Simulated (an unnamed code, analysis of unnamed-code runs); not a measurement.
# H centre (neutral interstitial F) in BaF2: hyperfine coupling, r2SCAN

Aim: the hyperfine coupling of the H centre (neutral interstitial F) in BaF2, to be set beside the measurement. Set-up: r2SCAN, 96-site cell, r2SCAN lattice, 500 eV, k: the single point 1/4 1/4 1/4 then 2x2x2 shifted 0.5 0.5 0.5. The model is a cell of 96 host atoms with 1 F put in. The isotropic coupling follows from the spin density at the nucleus, the nuclear g-factor and the total spin. A meta-GGA costs about twice a GGA and mends lattice constants and part of the gap.

What was measured. 19F on the interstitial side, contact part, printed as 265 G: 742.7 MHz, by EPR (spin resonance) (quoted in “Geometry and charge distribution of H centres in the fluorite structure”, 1981, S Parker, K S Song, C R A Catlow and A M Stoneham, quoting earlier work (1974)). 19F on the lattice side, contact part, printed as 246 G: 689.4 MHz, by EPR (spin resonance) (quoted in “Geometry and charge distribution of H centres in the fluorite structure”, 1981, S Parker, K S Song, C R A Catlow and A M Stoneham, quoting earlier work (1974)). The calculation is set beside it at the end.

Calculated with the unnamed code; plane-wave PAW DFT, r2SCAN; relaxation of all atoms of a defect supercell.

### Step 1. The structure

The cell holds 97 atoms: 32 Ba and 65 F. Cell: a = 12.389 Å, b = 12.389 Å, c = 12.389 Å, α = 90.0°, β = 90.0°, γ = 90.0°. It derives from BaF2 (space group Fm-3m). Nearest the centre at fractional (0.338, 0.338, 0.338): F97 at 0.80 Å, F12 at 1.15 Å, Ba16 at 2.53 Å, Ba50 at 2.53 Å, Ba27 at 2.53 Å, F6 at 2.72 Å, F7 at 2.72 Å, F8 at 2.72 Å.

The host's primitive cell comes from a first run (plane-wave PAW DFT, r2SCAN; relaxation of the host's cell and atoms): vectors of 4.380, 4.380 and 4.380 Å. That is 19.81 Å³ an atom, 0.3 % under the diffraction cell's volume. The supercell is built on it.

### Step 2. Relaxation, charge 0

Every later number rests on the structure around the defect, so the atoms are relaxed at the host's lattice first.

Input file relax/input.yaml:

```yaml
relax:
  f_tol: 0.02
  max_steps: 80
  escape_saddle: false
crystal:
  lattice:
    - [12.38923448, 0.0, 0.0]
    - [0.0, 12.38923448, 0.0]
    - [0.0, 0.0, 12.38923448]
  atoms:
    - { symbol: Ba, position: [0.0, 0.0, 0.0] }
    - { symbol: Ba, position: [0.0, 0.25, 0.25] }
    - { symbol: Ba, position: [0.25, 0.0, 0.25] }
    - { symbol: Ba, position: [0.25, 0.25, 0.0] }
    - { symbol: F, position: [0.125, 0.125, 0.125] }
    - { symbol: F, position: [0.125, 0.375, 0.375] }
    - { symbol: F, position: [0.375, 0.125, 0.375] }
    - { symbol: F, position: [0.375, 0.375, 0.125] }
    - { symbol: F, position: [0.125, 0.125, 0.375] }
    - { symbol: F, position: [0.125, 0.375, 0.125] }
    - { symbol: F, position: [0.375, 0.125, 0.125] }
    - { symbol: F, position: [0.391312549, 0.391312549, 0.391312549] }
[... 3 atom lines left out ...]
    - { symbol: Ba, position: [0.25, 0.25, 0.5] }
    - { symbol: F, position: [0.125, 0.125, 0.625] }
[... 2 atom lines left out ...]
    - { symbol: F, position: [0.375, 0.375, 0.625] }
[... 1 atom line left out ...]
    - { symbol: F, position: [0.125, 0.375, 0.625] }
    - { symbol: F, position: [0.375, 0.125, 0.625] }
    - { symbol: F, position: [0.375, 0.375, 0.875] }
[... 2 atom lines left out ...]
    - { symbol: Ba, position: [0.25, 0.5, 0.25] }
[... 1 atom line left out ...]
    - { symbol: F, position: [0.125, 0.625, 0.125] }
[... 1 atom line left out ...]
    - { symbol: F, position: [0.375, 0.625, 0.375] }
[... 1 atom line left out ...]
    - { symbol: F, position: [0.125, 0.625, 0.375] }
[... 1 atom line left out ...]
    - { symbol: F, position: [0.375, 0.625, 0.125] }
    - { symbol: F, position: [0.375, 0.875, 0.375] }
    - { symbol: Ba, position: [0.0, 0.5, 0.5] }
[... 1 atom line left out ...]
    - { symbol: Ba, position: [0.25, 0.5, 0.75] }
    - { symbol: Ba, position: [0.25, 0.75, 0.5] }
    - { symbol: F, position: [0.125, 0.625, 0.625] }
[... 5 atom lines left out ...]
    - { symbol: F, position: [0.375, 0.625, 0.625] }
[... 2 atom lines left out ...]
    - { symbol: Ba, position: [0.5, 0.25, 0.25] }
[... 2 atom lines left out ...]
    - { symbol: F, position: [0.625, 0.125, 0.125] }
    - { symbol: F, position: [0.625, 0.375, 0.375] }
[... 2 atom lines left out ...]
    - { symbol: F, position: [0.625, 0.125, 0.375] }
    - { symbol: F, position: [0.625, 0.375, 0.125] }
[... 2 atom lines left out ...]
    - { symbol: Ba, position: [0.5, 0.0, 0.5] }
    - { symbol: Ba, position: [0.5, 0.25, 0.75] }
[... 1 atom line left out ...]
    - { symbol: Ba, position: [0.75, 0.25, 0.5] }
    - { symbol: F, position: [0.625, 0.125, 0.625] }
[... 4 atom lines left out ...]
    - { symbol: F, position: [0.625, 0.375, 0.625] }
[... 2 atom lines left out ...]
    - { symbol: Ba, position: [0.5, 0.5, 0.0] }
    - { symbol: Ba, position: [0.5, 0.75, 0.25] }
    - { symbol: Ba, position: [0.75, 0.5, 0.25] }
[... 1 atom line left out ...]
    - { symbol: F, position: [0.625, 0.625, 0.125] }
[... 3 atom lines left out ...]
    - { symbol: F, position: [0.625, 0.625, 0.375] }
[... 3 atom lines left out ...]
    - { symbol: Ba, position: [0.5, 0.5, 0.5] }
[... 11 atom lines left out ...]
    - { symbol: F, position: [0.300504, 0.300504, 0.300504] }
basis:
  ecutwfc: 500
  xc_grid: 2
hamiltonian:
  xc: r2scan
kpoints:
  mp_grid: { grid: [1, 1, 1], shift: [0.25, 0.25, 0.25] }
magnetization:
  spin_polarized: true
  initial_magnetization: 1
  spin_locking: { lock_magnetization: hard }
scf:
  occupations: { method: fermi_dirac, width: 0.01 }
  max_iter: 120
output:
  forces: true
checkpoint:
  write: "../relax.run"
  compress: false
  write_wavefunctions: true
  write_every: 100000
```

Command:

```bash
> dft run input.yaml --threads 32 --pin off --max-ram 131891MiB --backend cuda --events-out ev --progress --plain --runs-dir out
```

The program printed:

```text
Warning: This run holds its total moment fixed (magnetization.spin_locking.lock_magnetization: hard) and mixes its density by anderson or broyden (scf.mixing.algorithm, typed or taken by auto). Slabs  [...]
Engine: dft, aarch64-unknown-linux-gnu
[...]
Pseudopotential: Ba, paw, valence charge 10, recommended cutoff 500 eV (meta_gga), Ba.paw
Pseudopotential: F, paw, valence charge 7, recommended cutoff 500 eV (meta_gga), F.paw
Functional definition: r2SCAN
[...]
Crystal: 97 atoms, lattice volume = 1901.662 Å³
Basis set: ecut = 500 eV, 48489 PW (Γ), exchange–correlation on 192×192×192 points (8 copies of the dense FFT grid, shifted against one another)
Bands: 485, of which v1, the nominal top of the filled ones, is band 388 counted from 1 (387 counted from 0)
[...]
Space group: R3m (ITA 160), of the structure as read, at distance tolerance 1.2e-4 Å
[...]
k-points: 1
[...]
Functional: x = r2scan, c = r2scan; τ floored in thin density (d = 2e-4 eV/Å³)
[...]
SCF iter   2: F=-243709.786386 eV  HF=-243709.786386 eV  |Δ(HF+E_count)|=   1.65e-8  Δρ=6.55e-7 (↑5.61e-7 ↓6.55e-7)  dr2=2.71e-8  dr2_τ=4.41e-10  dr2_m=6.85e-10  M=1.000 μB ∫|m|=1.117 μB  Hψ=1760
SCF 8 converged in 2 iterations: F = -243709.786386 eV  dr2 = 2.71e-8
[...]
SCF converged after 2 iterations
[...]
Magnetization: 1.0000 μB (388.0000 up, 387.0000 down)
Absolute magnetization: 1.1194 μB (∫|ρ↑−ρ↓|, with the PAW one-centre terms)
[...]
Free energy (F): -243709.786386 eV
[...]
Fermi energy:    3.337464 (↑ 6.590809, ↓ 3.337202) eV
--- Per-component energies (eV) ---
[...]
--- Forces (eV/Å), atoms counted from 1 ---
[...]
--- Band table (eV) ---
[...]
--- Relaxed structure (7 steps of the walk, 7 accepted, 0 SCFs on fresh bases) ---
[...]
```

It took 17 s on 1 × NVIDIA GB200 with 32 threads of Arm Neoverse V2, shared host; peak memory 4.3 GiB.

Step by step:

| step | energy less that of the first step (eV) | largest force component (eV/Å) |
| --- | --- | --- |
| 1 | 0.0000 | 1.0114 |
| 2 | -0.2031 | 0.5426 |
| 3 | -0.4569 | 0.1507 |
| 4 | -0.4773 | 0.0862 |
| 5 | -0.4773 | 0.1091 |
| 6 | -0.4842 | 0.0157 |
| 7 | -0.4842 | 0.0159 |

The atoms that moved most (Å):

| atom | dx | dy | dz | length |
| --- | --- | --- | --- | --- |
| F97 | -0.265 | -0.265 | -0.265 | 0.460 |
| F12 | -0.234 | -0.234 | -0.234 | 0.405 |
| F8 | 0.077 | 0.077 | -0.080 | 0.135 |
| F6 | -0.080 | 0.077 | 0.077 | 0.135 |
| F7 | 0.077 | -0.080 | 0.077 | 0.135 |
| Ba50 | 0.018 | -0.052 | -0.052 | 0.075 |
| Ba16 | -0.052 | -0.052 | 0.018 | 0.075 |
| Ba27 | -0.052 | 0.018 | -0.052 | 0.075 |

Neighbours of F97 at the end:

| atom | distance (Å) |
| --- | --- |
| F12 | 2.004 |
| F8 | 2.675 |
| F6 | 2.675 |
| F7 | 2.675 |
| Ba27 | 2.816 |
| Ba16 | 2.816 |
| Ba50 | 2.816 |
| F9 | 2.998 |
| F10 | 2.998 |
| F11 | 2.998 |

Read from the output:

| Item | Value |
| --- | --- |
| free energy | -243709.7864 eV |
| total moment | 1 μB |
| integral of the absolute spin density | 1.119 μB |
| spin contamination | 0.004985 |

The relaxation ends 5.0 meV an atom lower, with a largest force component of 0.016 eV/Å.

### Step 3. Contact spin densities

The relaxed structure is kept, and the final numbers are taken at the final level and k-points.

This step: plane-wave PAW DFT, r2SCAN; single point of a defect supercell.

Input file point/input.yaml:

```yaml
crystal:
  lattice:
    - [12.38923448, 0.0, 0.0]
    - [0.0, 12.38923448, 0.0]
    - [0.0, 0.0, 12.38923448]
  atoms:
    - { symbol: Ba, position: [0.001625359, 0.001625359, 0.001625359] }
    - { symbol: Ba, position: [0.002350777, 0.252083617, 0.252083617] }
[... 3 atom lines left out ...]
    - { symbol: F, position: [0.118540663, 0.381195655, 0.381195655] }
    - { symbol: F, position: [0.381195655, 0.118540663, 0.381195655] }
    - { symbol: F, position: [0.381195655, 0.381195655, 0.118540663] }
[... 3 atom lines left out ...]
    - { symbol: F, position: [0.372453831, 0.372453831, 0.372453831] }
[... 3 atom lines left out ...]
    - { symbol: Ba, position: [0.245817356, 0.245817356, 0.501437159] }
[... 3 atom lines left out ...]
    - { symbol: F, position: [0.375022526, 0.375022526, 0.61970246] }
[... 6 atom lines left out ...]
    - { symbol: Ba, position: [0.245817356, 0.501437159, 0.245817356] }
[... 3 atom lines left out ...]
    - { symbol: F, position: [0.375022526, 0.61970246, 0.375022526] }
[... 18 atom lines left out ...]
    - { symbol: Ba, position: [0.501437159, 0.245817356, 0.245817356] }
[... 3 atom lines left out ...]
    - { symbol: F, position: [0.61970246, 0.375022526, 0.375022526] }
[... 30 atom lines left out ...]
    - { symbol: Ba, position: [0.502869979, 0.502869979, 0.502869979] }
[... 11 atom lines left out ...]
    - { symbol: F, position: [0.279075653, 0.279075653, 0.279075653] }
basis:
  ecutwfc: 500
  xc_grid: 2
hamiltonian:
  xc: r2scan
kpoints:
  mp_grid: { grid: [2, 2, 2], shift: [0.5, 0.5, 0.5] }
magnetization:
  spin_polarized: true
  initial_magnetization: 1
  spin_locking: { lock_magnetization: hard }
scf:
  occupations: { method: fermi_dirac, width: 0.01 }
  max_iter: 120
output:
  forces: true
  efg: {}
  eigenvalues: true
checkpoint:
  read: "../relax.run"
```

The program printed:

```text
[...]
Ba: output.efg is read without spin–orbit coupling, which moves field gradients at and beside such atoms by some per cent and up to a factor of two; PAW files take it under magnetization.noncollinear  [...]
[...]
Crystal: 97 atoms, lattice volume = 1901.662 Å³
Basis set: ecut = 500 eV, 48489 PW (Γ), exchange–correlation on 192×192×192 points (8 copies of the dense FFT grid, shifted against one another)
Bands: 485, of which v1, the nominal top of the filled ones, is band 388 counted from 1 (387 counted from 0)
[...]
k-points: 2 of 8 (time reversal used)
[...]
SCF 1 converged in 2 iterations: F = -243709.786329 eV  dr2 = 8.23e-8
[...]
SCF converged after 2 iterations
Magnetization: 1.0000 μB (388.0000 up, 387.0000 down)
Absolute magnetization: 1.1194 μB (∫|ρ↑−ρ↓|, with the PAW one-centre terms)
[...]
Free energy (F): -243709.786329 eV
[...]
Fermi energy:    3.339183 (↑ 6.592497, ↓ 3.338910) eV
[...]
--- Forces (eV/Å), atoms counted from 1 ---
[...]
--- PAW observables at the nuclei: V_zz in 10²¹ V/m², potentials from the cell's mean, atoms counted from 1 ---
[...]
--- Band table (eV) ---
[...]
```

It took 5.3 s on 1 × NVIDIA GB200 with 32 threads; peak memory 2.5 GiB.

This step gave:

- free energy: -243709.7863 eV
- total moment: 1 μB
- integral of the absolute spin density: 1.119 μB
- spin contamination: 0.004986

The largest moments in the atoms' spheres: F97 0.56, F12 0.37, F5 0.01, Ba85 0.01, F11 0.01, F9 0.01 μB.

Isotropic hyperfine couplings from the contact spin densities (Fermi contact term with core polarisation, no dipolar part), the largest:

| atom | isotope | distance from the centre (Å) | contact spin density (e/Å³) | A (MHz) |
| --- | --- | --- | --- | --- |
| F12 | 19F | 0.74 | 0.858 | 535.2 |
| F97 | 19F | 1.26 | 0.824 | 513.9 |
| Ba85 | 137Ba | 3.54 | 0.185 | 13.7 |
| Ba16 | 137Ba | 2.59 | -0.123 | -9.1 |
| Ba27 | 137Ba | 2.59 | -0.123 | -9.1 |
| Ba50 | 137Ba | 2.59 | -0.123 | -9.1 |
| F5 | 19F | 4.53 | 0.00938 | 5.8 |
| F89 | 19F | 6.16 | 0.00899 | 5.6 |
| F6 | 19F | 2.82 | -0.00759 | -4.7 |
| F7 | 19F | 2.82 | -0.00759 | -4.7 |

### Step 4. Outcome

```
19F on the interstitial side, contact part : 513.9 MHz
19F on the lattice side, contact part      : 535.2 MHz
integral of the absolute spin density      : 1.12 μB
time of the whole chain                    : 25 s on 32 threads and a graphics card
```

**Reading.** 19F on the interstitial side, contact part: computed 513.9 MHz, measured 742.7 MHz; 228.8 MHz (31 %) below the measurement. 19F on the lattice side, contact part: computed 535.2 MHz, measured 689.4 MHz; 154.2 MHz (22 %) below the measurement. Only the isotropic (Fermi contact) part is computed, with core polarisation; no vibrational averaging.

[Logs are printed without paths, hosts, clocks, repeated set-up lines and the standing remarks that a program may print on its own settings, such as how far it seeks lower states.]

[Hosts, paths, dates, database ids (printed as entryN), source tags and the programs' standing remarks are cut or masked in the printed files.]

[For some hosts the program warned that the k-mesh of the response run may be too coarse for force constants and the static dielectric constant; such warnings are not shown here.]
